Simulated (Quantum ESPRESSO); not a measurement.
# SiC (Moissanite): zone-centre phonons

Aim: the zone-centre modes of SiC (Moissanite).

Calculated with Quantum ESPRESSO 7.5; DFT LDA, scalar-relativistic, plane waves, PseudoDojo norm-conserving pseudopotentials.

## 1. Starting point

The structure is hexagonal, space group P6_3mc (No. 186). Conventional cell: a = 3.076 Å, b = 3.076 Å, c = 5.048 Å, α = 90.00°, β = 90.00°, γ = 120.00°. Nearest to Si lie 4 C at 1.87 to 1.94 Å. Nearest to C lie 4 Si at 1.87 to 1.94 Å. Farther neighbours are not listed.

## 2. A probe with smearing

Before anything dear is run, a loose run with smearing shows whether this is a metal and how far the cell is from rest.

probe.in reads:

```
&control
   calculation = 'scf'
   prefix = 'x'
   outdir = './tmp'
   pseudo_dir = './pseudo'
   tprnfor = .true.
   tstress = .true.
   verbosity = 'high'
/
&system
   ibrav = 0
   nat = 4
   ntyp = 2
   ecutwfc = 74.0
   occupations = 'smearing'
   smearing = 'gaussian'
   degauss = 0.01
/
&electrons
   conv_thr = 1.0d-07
   mixing_beta = 0.7
   electron_maxstep = 100
/
ATOMIC_SPECIES
 Si     28.0850  Si.upf
 C      12.0110  C.upf
CELL_PARAMETERS angstrom
     3.076000000    0.000000000    0.000000000
    -1.538000000    2.663894142    0.000000000
     0.000000000    0.000000000    5.048000000
ATOMIC_POSITIONS crystal
 Si     0.333333333   0.666666667   0.000000000
 Si     0.666666667   0.333333333   0.500000000
 C      0.333333333   0.666666667   0.385000000
 C      0.666666667   0.333333333   0.885000000
K_POINTS automatic
 6 6 4 0 0 0
```

Run with:

```console
> OMP_NUM_THREADS=1 mpirun -n 4 pw.x -nk 4 -in probe.in > probe.out
```

What it wrote:

```text
[banners, grids, parts of the stress and lines that vanish by symmetry left out]
Program PWSCF v.7.5
     Message from routine setup:
     using ibrav=0 with symmetry is DISCOURAGED, use correct ibrav instead
[...]
kinetic-energy cutoff     =      74.0000  Ry
     charge density cutoff     =     296.0000  Ry
     scf convergence threshold =      1.0E-07
[...]
Exchange-correlation= SLA  PW   NOGX NOGC
                           (   1   4   0   0   0   0   0)
[...]
12 Sym. Ops. (no inversion) found ( 6 have fractional translation)
[...]
(     0          1          0      )
                  (     0          0          1      )
[...]
(  0.0000000  1.0000000  0.0000000 )
                  (  0.0000000  0.0000000  1.0000000 )
[...]
(     0         -1          0      )       (  0.0000000 )
[...]
( -0.8660254 -0.5000000  0.0000000 )
                  (  0.0000000  0.0000000  1.0000000 )
[...]
number of k points=    21  Gaussian smearing, width (Ry)=  0.0100
[...]
c_bands:  1 eigenvalues not converged
[...]
End of self-consistent calculation
[...]
the Fermi energy is    11.0570 ev
!    total energy              =     -41.26207034 Ry
[...]
convergence has been achieved in   9 iterations
[...]
atom    1 type  1   force =     0.00000000    0.00000000    0.02811427
     atom    2 type  1   force =     0.00000000    0.00000000    0.02811427
     atom    3 type  2   force =     0.00000000   -0.00000000   -0.02811427
     atom    4 type  2   force =     0.00000000    0.00000000   -0.02811427
[...]
Total force =     0.056229     Total SCF correction =     0.000007
[...]
total   stress  (Ry/bohr**3)                   (kbar)     P=      -47.64
[...]
XML data file, charge density, pseudopotentials, collected wavefunctions

   JOB DONE.
```

Run time: 4.3 s. Hardware: 4 MPI ranks of Arm Neoverse V1, shared host.

Read from the output:

```yaml
volume_per_atom: 10.34 Å³
pressure: -4.764 GPa
gap_on_the_k_mesh: 2.222 eV
```

A gap of 2.2 eV opens on this mesh, so the crystal is taken as an insulator; the start stands at -4.8 GPa.

## 3. Relaxing the cell and atoms

Frequencies change by per cents with a per cent of volume, so the structure is first brought to rest at this level of theory.

relax.in reads:

```
&control
   calculation = 'vc-relax'
   prefix = 'x'
   outdir = './tmp'
   pseudo_dir = './pseudo'
   tprnfor = .true.
   tstress = .true.
   forc_conv_thr = 2.0d-05
   etot_conv_thr = 1.0d-07
   nstep = 40
/
&system
   ibrav = 0
   nat = 4
   ntyp = 2
   ecutwfc = 74.0
   occupations = 'fixed'
   nbnd = 10
/
&electrons
   conv_thr = 1.0d-11
   mixing_beta = 0.7
   electron_maxstep = 100
/
&ions
/
&cell
   press_conv_thr = 0.2
/
ATOMIC_SPECIES
 Si     28.0850  Si.upf
 C      12.0110  C.upf
CELL_PARAMETERS angstrom
     3.076000000    0.000000000    0.000000000
    -1.538000000    2.663894142    0.000000000
     0.000000000    0.000000000    5.048000000
ATOMIC_POSITIONS crystal
 Si     0.333333333   0.666666667   0.000000000
 Si     0.666666667   0.333333333   0.500000000
 C      0.333333333   0.666666667   0.385000000
 C      0.666666667   0.333333333   0.885000000
K_POINTS automatic
 9 9 6 0 0 0
```

Run with:

```console
> OMP_NUM_THREADS=1 mpirun -n 4 pw.x -nk 4 -in relax.in > relax.out
```

What it wrote:

```text
[banners, grids, parts of the stress and lines that vanish by symmetry left out]
[banner, memory and clock lines left out]
Program PWSCF v.7.5

[...]
kinetic-energy cutoff     =      74.0000  Ry
     charge density cutoff     =     296.0000  Ry
     scf convergence threshold =      1.0E-11
[...]
energy convergence thresh.=      1.0E-07
     force convergence thresh. =      2.0E-05
     press convergence thresh. =      2.0E-01
     Exchange-correlation= SLA  PW   NOGX NOGC
                           (   1   4   0   0   0   0   0)
[...]
12 Sym. Ops. (no inversion) found ( 6 have fractional translation)
[...]
number of k points=    48
[...]
End of self-consistent calculation
[...]
highest occupied, lowest unoccupied level (ev):     9.5514   11.7763
!    total energy              =     -41.26277683 Ry
[...]
convergence has been achieved in  16 iterations
[...]
atom    1 type  1   force =     0.00000000    0.00000000    0.02840053
     atom    2 type  1   force =     0.00000000    0.00000000    0.02840053
     atom    3 type  2   force =     0.00000000    0.00000000   -0.02840053
     atom    4 type  2   force =     0.00000000    0.00000000   -0.02840053
     Total force =     0.056801     Total SCF correction =     0.000000
[...]
total   stress  (Ry/bohr**3)                   (kbar)     P=      -47.74
[...]
number of bfgs steps    =   0
[...]
CELL_PARAMETERS (angstrom)
[...]
ATOMIC_POSITIONS (crystal)
Si               0.3333333330        0.6666666670        0.0029772010
Si               0.6666666670        0.3333333330        0.5029772010
C                0.3333333330        0.6666666670        0.3820227990
C                0.6666666670        0.3333333330        0.8820227990
[...]
New effective cutoffs (rho, wfc):  302.50   75.86
[...]
c_bands:  1 eigenvalues not converged
[...]
End of self-consistent calculation
[...]
highest occupied, lowest unoccupied level (ev):     9.7231   11.9380
!    total energy              =     -41.26606994 Ry
[...]
convergence has been achieved in   8 iterations
[...]
atom    1 type  1   force =     0.00000000    0.00000000    0.00856824
     atom    2 type  1   force =     0.00000000    0.00000000    0.00856824
     atom    3 type  2   force =    -0.00000000   -0.00000000   -0.00856824
     atom    4 type  2   force =     0.00000000    0.00000000   -0.00856824
     Total force =     0.017136     Total SCF correction =     0.000001
[...]
total   stress  (Ry/bohr**3)                   (kbar)     P=        3.99
[...]
number of bfgs steps    =   1
[...]
CELL_PARAMETERS (angstrom)
[...]
ATOMIC_POSITIONS (crystal)
[...]
New effective cutoffs (rho, wfc):  301.12   75.51
[...]
End of self-consistent calculation
[...]
highest occupied, lowest unoccupied level (ev):     9.6936   11.8718
!    total energy              =     -41.26638578 Ry
[...]
convergence has been achieved in   6 iterations
[...]
atom    1 type  1   force =     0.00000000    0.00000000    0.00155547
     atom    2 type  1   force =     0.00000000    0.00000000    0.00155547
     atom    3 type  2   force =    -0.00000000   -0.00000000   -0.00155547
     atom    4 type  2   force =    -0.00000000   -0.00000000   -0.00155547
     Total force =     0.003111     Total SCF correction =     0.000002
[...]
End of self-consistent calculation
[...]
highest occupied, lowest unoccupied level (ev):     9.6950   11.8307
!    total energy              =     -41.26643628 Ry
[...]
convergence has been achieved in   6 iterations
[...]
atom    1 type  1   force =    -0.00000000   -0.00000000   -0.00001849
     atom    2 type  1   force =     0.00000000    0.00000000   -0.00001849
[...]
Total force =     0.000037     Total SCF correction =     0.000000
[...]
total   stress  (Ry/bohr**3)                   (kbar)     P=        0.30
[...]
number of bfgs steps    =   3
[...]
CELL_PARAMETERS (angstrom)
[...]
ATOMIC_POSITIONS (crystal)
[...]
New effective cutoffs (rho, wfc):  300.45   75.13
[...]
End of self-consistent calculation
[...]
highest occupied, lowest unoccupied level (ev):     9.6926   11.8300
!    total energy              =     -41.26643640 Ry
[...]
convergence has been achieved in   6 iterations
[...]
Total force =     0.000017     Total SCF correction =     0.000000
[...]
total   stress  (Ry/bohr**3)                   (kbar)     P=       -0.05
[...]
number of bfgs steps    =   4
[...]
small trust_radius: resetting bfgs history
[...]
CELL_PARAMETERS (angstrom)
[...]
ATOMIC_POSITIONS (crystal)
[...]
New effective cutoffs (rho, wfc):  300.46   75.13
[...]
End of self-consistent calculation
[...]
highest occupied, lowest unoccupied level (ev):     9.6929   11.8303
!    total energy              =     -41.26643640 Ry
[...]
convergence has been achieved in   5 iterations
[...]
atom    1 type  1   force =     0.00000000    0.00000000    0.00000183
     atom    2 type  1   force =    -0.00000000    0.00000000    0.00000183
     atom    3 type  2   force =    -0.00000000    0.00000000   -0.00000183
     atom    4 type  2   force =    -0.00000000    0.00000000   -0.00000183
     Total force =     0.000004     Total SCF correction =     0.000000
[...]
total   stress  (Ry/bohr**3)                   (kbar)     P=        0.01
[...]
bfgs converged in   6 scf cycles and   5 bfgs steps
[...]
End of BFGS Geometry Optimization
     Final enthalpy           =     -41.2664364017 Ry
     File ./tmp/x.bfgs deleted, as requested
[...]
CELL_PARAMETERS (angstrom)
[...]
ATOMIC_POSITIONS (crystal)
[...]
C                0.3333333330        0.6666666670        0.3804032943
C                0.6666666670        0.3333333330        0.8804032943
[...]
Final scf calculation at the relaxed structure.
[...]
kinetic-energy cutoff     =      74.0000  Ry
     charge density cutoff     =     296.0000  Ry
     scf convergence threshold =      1.0E-13
[...]
press convergence thresh. =      2.0E-01
     Exchange-correlation= SLA  PW   NOGX NOGC
                           (   1   4   0   0   0   0   0)
[...]
12 Sym. Ops. (no inversion) found ( 6 have fractional translation)
[...]
number of k points=    48
[...]
c_bands:  1 eigenvalues not converged
     c_bands:  2 eigenvalues not converged
     c_bands:  1 eigenvalues not converged
     c_bands:  1 eigenvalues not converged
     c_bands:  1 eigenvalues not converged
[...]
End of self-consistent calculation
[...]
highest occupied, lowest unoccupied level (ev):     9.6929   11.8303
!    total energy              =     -41.26630290 Ry
[...]
convergence has been achieved in  17 iterations
[...]
atom    1 type  1   force =     0.00000000   -0.00000000    0.00000157
     atom    2 type  1   force =     0.00000000   -0.00000000    0.00000157
     atom    3 type  2   force =    -0.00000000    0.00000000   -0.00000157
     atom    4 type  2   force =    -0.00000000   -0.00000000   -0.00000157
     Total force =     0.000003     Total SCF correction =     0.000000
[...]
total   stress  (Ry/bohr**3)                   (kbar)     P=       -0.56
[...]
XML data file, charge density, pseudopotentials, collected wavefunctions
```

The job ended after 39 s (4 MPI ranks; 2.6 min of CPU time).

Step by step:

```
step  energy less that of the first step (eV)  largest force (eV/Å)  pressure (GPa)  volume (Å³)
   1                                   0.0000                0.7302           -4.77        41.36
   2                                  -0.0448                0.2203            0.40        40.36
   3                                  -0.0491                0.0400            0.29        40.38
   4                                  -0.0498                0.0005            0.03        40.43
   5                                  -0.0498                0.0002           -0.01        40.44
   6                                  -0.0498                0.0000            0.00        40.44
   7                                  -0.0480                0.0000           -0.06        40.44
```

```
conventional cell, symmetrised  before  after  change
                         a (Å)   3.076  3.053  -0.8 %
                         b (Å)   3.076  3.053  -0.8 %
                         c (Å)   5.048  5.010  -0.7 %
              volume (Å³/atom)   10.34  10.11  -2.2 %
```

The atoms that moved most (Å, as changes of fractional coordinates times the final cell):

```
atom     dx     dy      dz  length
 Si2  0.000  0.000   0.023   0.023
  C3  0.000  0.000  -0.023   0.023
  C4  0.000  0.000  -0.023   0.023
 Si1  0.000  0.000   0.023   0.023
```

The last row of the table of steps is pw.x's closing run on a basis chosen anew for the final cell, so its energy can jump.

Numbers from this step:

| Property | Result |
| --- | --- |
| volume per atom | 10.11 Å³ |
| pressure | -0.05533 GPa |
| gap on the k-mesh | 2.137 eV |

The volume changes by -2.2 % from the cell with which this run began.

## 4. Self-consistent run for the response

The response is built on this ground state, so it is converged far tighter than an energy would need. With a gap, occupations are fixed, which also allows the response to an electric field.

scf.in reads:

```
&control
   calculation = 'scf'
   prefix = 'x'
   outdir = './tmp'
   pseudo_dir = './pseudo'
   tprnfor = .true.
   tstress = .true.
/
&system
   ibrav = 0
   nat = 4
   ntyp = 2
   ecutwfc = 74.0
   occupations = 'fixed'
   nbnd = 10
/
&electrons
   conv_thr = 1.0d-12
   mixing_beta = 0.7
   electron_maxstep = 100
/
ATOMIC_SPECIES
 Si     28.0850  Si.upf
 C      12.0110  C.upf
CELL_PARAMETERS angstrom
     3.052762391    0.000000000    0.000000000
    -1.526381196    2.643769782    0.000000000
     0.000000000    0.000000000    5.010142087
ATOMIC_POSITIONS crystal
 Si     0.333333333   0.666666667   0.004596706
 Si     0.666666667   0.333333333   0.504596706
 C      0.333333333   0.666666667   0.380403294
 C      0.666666667   0.333333333   0.880403294
K_POINTS automatic
 9 9 6 0 0 0
```

Run with:

```console
> OMP_NUM_THREADS=1 mpirun -n 4 pw.x -nk 4 -in scf.in > scf.out
```

What it wrote:

```text
[banners, grids, parts of the stress and lines that vanish by symmetry left out]
[banner, memory and clock lines left out]
Program PWSCF v.7.5

[...]
kinetic-energy cutoff     =      74.0000  Ry
     charge density cutoff     =     296.0000  Ry
     scf convergence threshold =      1.0E-12
[...]
Exchange-correlation= SLA  PW   NOGX NOGC
                           (   1   4   0   0   0   0   0)
[...]
12 Sym. Ops. (no inversion) found ( 6 have fractional translation)
[...]
number of k points=    48
[...]
End of self-consistent calculation
[...]
highest occupied, lowest unoccupied level (ev):     9.6929   11.8303
!    total energy              =     -41.26630290 Ry
[...]
convergence has been achieved in  16 iterations
[...]
atom    1 type  1   force =     0.00000000   -0.00000000    0.00000156
     atom    2 type  1   force =    -0.00000000    0.00000000    0.00000156
     atom    3 type  2   force =     0.00000000    0.00000000   -0.00000156
     atom    4 type  2   force =     0.00000000    0.00000000   -0.00000156
     Total force =     0.000003     Total SCF correction =     0.000000
[...]
total   stress  (Ry/bohr**3)                   (kbar)     P=       -0.56
[...]
XML data file, charge density, pseudopotentials, collected wavefunctions
```

Run time: 10 s. Hardware: 4 MPI ranks; 40 s of CPU time.

The cell stands at -0.055 GPa, close enough for phonons.

[end of part 1 of 3]

[Host names and launcher messages were left out of these logs when they were recorded.]

[Logs are printed without paths, hosts, clocks, repeated set-up lines and the standing remarks that a program may print on its own settings, such as how far it seeks lower states.]

[Hosts, paths, dates, database ids (printed as entryN), source tags and the programs' standing remarks are cut or masked in the printed files.]
